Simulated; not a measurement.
## GaCuSe2 (I-42d): G0W0 on DFT+U starts

Aim: G0W0 for GaCuSe2 (I-42d) as the U on Ga d of the start is raised.

Method: G0W0 on a series of starts, plane waves, PAW.

**What was measured.**

- Gap 1.72 eV: thermal gap from intrinsic conductivity perpendicular to c, 380-530 K; temperature-dependent electrical conductivity; bulk crystal (n-type Bridgman-grown single crystal) (“Growth and anisotropy of transport properties of CuGaSe2 single crystals”, 2018, pmc:6251020).

- Gap 1.7 eV: thermal gap from Hall coefficient in intrinsic region, perpendicular to c; temperature-dependent Hall effect; bulk crystal (n-type Bridgman-grown single crystal) (“Growth and anisotropy of transport properties of CuGaSe2 single crystals”, 2018, pmc:6251020).

Most raw output is cut from this account.

In doubt: one-shot GW on d or f shells is unsure, so the values of those runs are not to be relied on.

## 1. The starting structure

Symmetry: I-42d, No. 122, tetragonal system. Conventional cell: a = 5.619 Å, b = 5.619 Å, c = 11.026 Å, α = 90.00°, β = 90.00°, γ = 90.00°. Ga has 4 Se at 2.42 Å nearest. Nearest to Cu lie 4 Se at 2.42 Å. Se has 2 Ga at 2.42 Å and 2 Cu at 2.42 Å nearest. Farther neighbours and most contacts between anions are not listed.

The cell and positions come from the Crystallography Open Database and are kept as given unless a step says otherwise.

## 2. Start PBE

Now the one-shot GW correction: screening in the RPA, then the self-energy of the levels asked for. This step takes PAW set soft_1 files.

This step: G0W0 on PBE, plane waves, PAW; PAW set soft_1.

File input.yaml:

```yaml
crystal:
  lattice:
    - [-2.80955, 2.80955, 5.513]
    - [2.80955, -2.80955, 5.513]
    - [2.80955, 2.80955, -5.513]
  atoms:
    - { symbol: Ga, position: [0.5, 0.5, 0.0] }
    - { symbol: Ga, position: [0.25, 0.75, 0.5] }
    - { symbol: Cu, position: [0.0, 0.0, 0.0] }
    - { symbol: Cu, position: [0.75, 0.25, 0.5] }
    - { symbol: Se, position: [0.375, 0.37562, 0.50062] }
    - { symbol: Se, position: [0.62438, 0.125, 0.99938] }
    - { symbol: Se, position: [0.875, 0.87438, 0.49938] }
    - { symbol: Se, position: [0.12562, 0.625, 0.00062] }
kpoints:
  mp_grid: { grid: [4, 4, 4] }
hamiltonian:
  xc: pbe
  pseudopotentials: { kind: paw, paw: { folder: soft_1 } }
scf:
  occupations: { method: fixed }
gw:
  n_empty_bands: 726
  ecut_chi: 150.0
  qp_bands: [v2, c2]
  qp_kpoints: band_edges
  screening: { model: contour_deformation }
```

Launch:

```console
> dft run input.yaml --threads 2 --pin off --max-ram 92160MiB --backend cuda --events-out ev --progress --plain --runs-dir out --devices 1 --max-vram 13GiB
```

Elapsed: 1.8 min, on 1 × NVIDIA H100 80GB HBM3 (shared by 6 runs) with 2 threads of AMD EPYC 7R13 (Zen 3), shared host; peak memory 3.3 GiB.

Numbers from this step:

```yaml
bands_summed: 790
rpa_eps_infinity_on_this_mesh_eigenvalues: 45.69, 45.69, 136.1
plane_waves_in_the_screening_matrix: 727
q_points_in_the_mesh: 64
g0w0_gap_on_the_mesh: 0.6940 eV
k_of_the_valence_top: 0, 0, 0
k_of_the_conduction_bottom: 0, 0, 0
starting_gap_on_the_mesh: 0.2316 eV
z_at_the_valence_top: 0.6656
z_at_the_conduction_bottom: 0.7270
least_direct_g0w0_gap_on_the_computed_points: 0.6940 eV
```

The gap on the mesh goes from 0.23 eV to 0.69 eV, a correction of +0.46 eV. Between the two edge states, bare exchange in place of the xc potential would open the gap by 8.64 eV, and correlation takes back 8.18 eV.

## 3. Start PBE+U(Ga-d,1)

A Hubbard term shifts the chosen shell in the start, and with it the screening and the orbitals.

This step: G0W0 on PBE+U, plane waves, PAW; PAW set soft_1.

input.yaml, as its differences from that of step 2:

```diff
@@ -18,2 +18,5 @@
   xc: pbe
+  hubbard:
+    projectors: ortho-atomic
+    sites: [{ species: Ga, l: d, u_eff: 1.0 }]
   pseudopotentials: { kind: paw, paw: { folder: soft_1 } }
```

Elapsed: 2.4 min, on 1 × NVIDIA H100 80GB HBM3 (shared by 6 runs) with 2 threads; peak memory 3.4 GiB.

Numbers from this step:

| Property | Result |
| --- | --- |
| bands summed | 790 |
| RPA ε∞ on this mesh (eigenvalues) | 45.27, 45.27, 134.1 |
| plane waves in the screening matrix | 727 |
| q-points in the mesh | 64 |
| G0W0 gap on the mesh | 0.6954 eV |
| k of the valence top | 0, 0, 0 |
| k of the conduction bottom | 0, 0, 0 |
| starting gap on the mesh | 0.2328 eV |
| Z at the valence top | 0.6655 |
| Z at the conduction bottom | 0.7270 |
| least direct G0W0 gap on the computed points | 0.6954 eV |

Against the run with 4×4×4 mesh, 726 empty bands, screening to 150 eV, PAW set soft_1 files on PBE, the gap moves by +0.001 eV.

## 4. Start PBE+U(Ga-d,3)

input.yaml, as its differences from that of step 3:

```diff
@@ -20,3 +20,3 @@
     projectors: ortho-atomic
-    sites: [{ species: Ga, l: d, u_eff: 1.0 }]
+    sites: [{ species: Ga, l: d, u_eff: 3.0 }]
   pseudopotentials: { kind: paw, paw: { folder: soft_1 } }
```

It took 1.7 min on 1 × NVIDIA H100 80GB HBM3 (shared by 6 runs) with 2 threads; peak memory 3.4 GiB; 2.5 min of CPU time.

Numbers from this step:

```yaml
bands_summed: 790
rpa_eps_infinity_on_this_mesh_eigenvalues: 44.51, 44.51, 130.4
plane_waves_in_the_screening_matrix: 727
g0w0_gap_on_the_mesh: 0.6981 eV
k_of_the_valence_top: 0, 0, 0
k_of_the_conduction_bottom: 0, 0, 0
starting_gap_on_the_mesh: 0.2351 eV
least_direct_g0w0_gap_on_the_computed_points: 0.6981 eV
```

Against the run with 4×4×4 mesh, 726 empty bands, screening to 150 eV, PAW set soft_1 files on PBE+U(Ga-d,1), the gap moves by +0.003 eV.

## 5. Start PBE+U(Ga-d,5)

input.yaml, as its differences from that of step 4:

```diff
@@ -20,3 +20,3 @@
     projectors: ortho-atomic
-    sites: [{ species: Ga, l: d, u_eff: 3.0 }]
+    sites: [{ species: Ga, l: d, u_eff: 5.0 }]
   pseudopotentials: { kind: paw, paw: { folder: soft_1 } }
```

Elapsed: 93 s, on 1 × NVIDIA H100 80GB HBM3 (shared by 6 runs) with 2 threads; peak memory 3.4 GiB; 2.3 min of CPU time.

This step gave:

* bands summed: 790
* RPA ε∞ on this mesh (eigenvalues): 43.84, 43.84, 127.3
* plane waves in the screening matrix: 727
* G0W0 gap on the mesh: 0.7008 eV
* k of the valence top: 0, 0, 0
* k of the conduction bottom: 0, 0, 0
* starting gap on the mesh: 0.2372 eV
* least direct G0W0 gap on the computed points: 0.7008 eV

Against the run with 4×4×4 mesh, 726 empty bands, screening to 150 eV, PAW set soft_1 files on PBE+U(Ga-d,3), the gap moves by +0.003 eV.

## 6. The series

All with 4×4×4 mesh, 726 empty bands, screening to 150 eV, PAW set soft_1 files. Times are wall times on 1 × NVIDIA H100 80GB HBM3 (shared by 6 runs) with 2 threads of AMD EPYC 7R13 (Zen 3), shared host, good to a factor of about two.

```
U on Ga d (eV)  starting gap (eV)  G0W0 gap (eV)  shift (eV)  mean RPA ε∞     time
             0               0.23           0.69       +0.46        75.82  1.8 min
             1               0.23           0.70       +0.46        74.87  2.4 min
             3               0.24           0.70       +0.46        73.15  1.7 min
             5               0.24           0.70       +0.46        71.67     93 s
```

## 7. Summary of results

```
PBE           : start 0.23 eV, G0W0 0.69 eV
PBE+U(Ga-d,1) : start 0.23 eV, G0W0 0.70 eV
PBE+U(Ga-d,3) : start 0.24 eV, G0W0 0.70 eV
PBE+U(Ga-d,5) : start 0.24 eV, G0W0 0.70 eV
known limits  : not at the basis limit; mesh may overstate the screening; d shell near the gap, gap tends to lie low; no spin-orbit coupling; coarse k mesh
```

From 0 to 5 eV the starting gap changes by +0.01 eV and the G0W0 gap by +0.01 eV, while the mean ε∞ goes from 75.82 to 71.67. The correction stays positive over the whole series, so no start here reproduces itself. Against experiment, by G0W0@PBE: the gap of 0.69 eV lies −1.03 eV from the measured 1.72 eV (transport, 2018); the gap of 0.69 eV lies −1.01 eV from the measured 1.7 eV (transport, 2018). The fundamental gap at the top of the series is 0.70 eV. These are gaps on a coarse mesh. The calculation has static nuclei and no excitons; a measured gap holds zero-point and thermal motion, which mostly lowers it. Bands and cutoff are finite, so the gap is not at the basis limit. The miss can reach some tenths of an eV and take either sign; the mesh is an error of its own. The 4×4×4 mesh is coarse for this cell (its supercell is 27 Å along the shortest edge). The RPA ε∞ on it, from the PBE start, is 45.69 and 136.09; such meshes misread the long-range screening, most where the gap is narrow. The RPA ε∞ on this mesh reaches over 25; with a narrow direct gap a coarse mesh can overstate it, and the correction is then too small. A d shell, filled or nearly so, lies near the gap. One-shot GW converges very slowly in bands there, not always from below, and on a semilocal start the gap tends to come out low; starts rich in exact exchange can overshoot instead. The many-body steps are scalar-relativistic: spin-orbit coupling is not in them.

[Paths, hosts, dates, memory and timing lines, banners, echoed tables and standing remarks are left out of the program output.]

[Logs are printed without paths, hosts, clocks, repeated set-up lines and the standing remarks that a program may print on its own settings, such as how far it seeks lower states.]

[Runs of the session that timed out or met a known fault of the program may be left out.]

[Cells called generated may have been cut or substituted from an entry of the Crystallography Open Database or the Materials Project.]

[Hosts, paths, dates, database ids (printed as entryN), source tags and the programs' standing remarks are cut or masked in the printed files.]
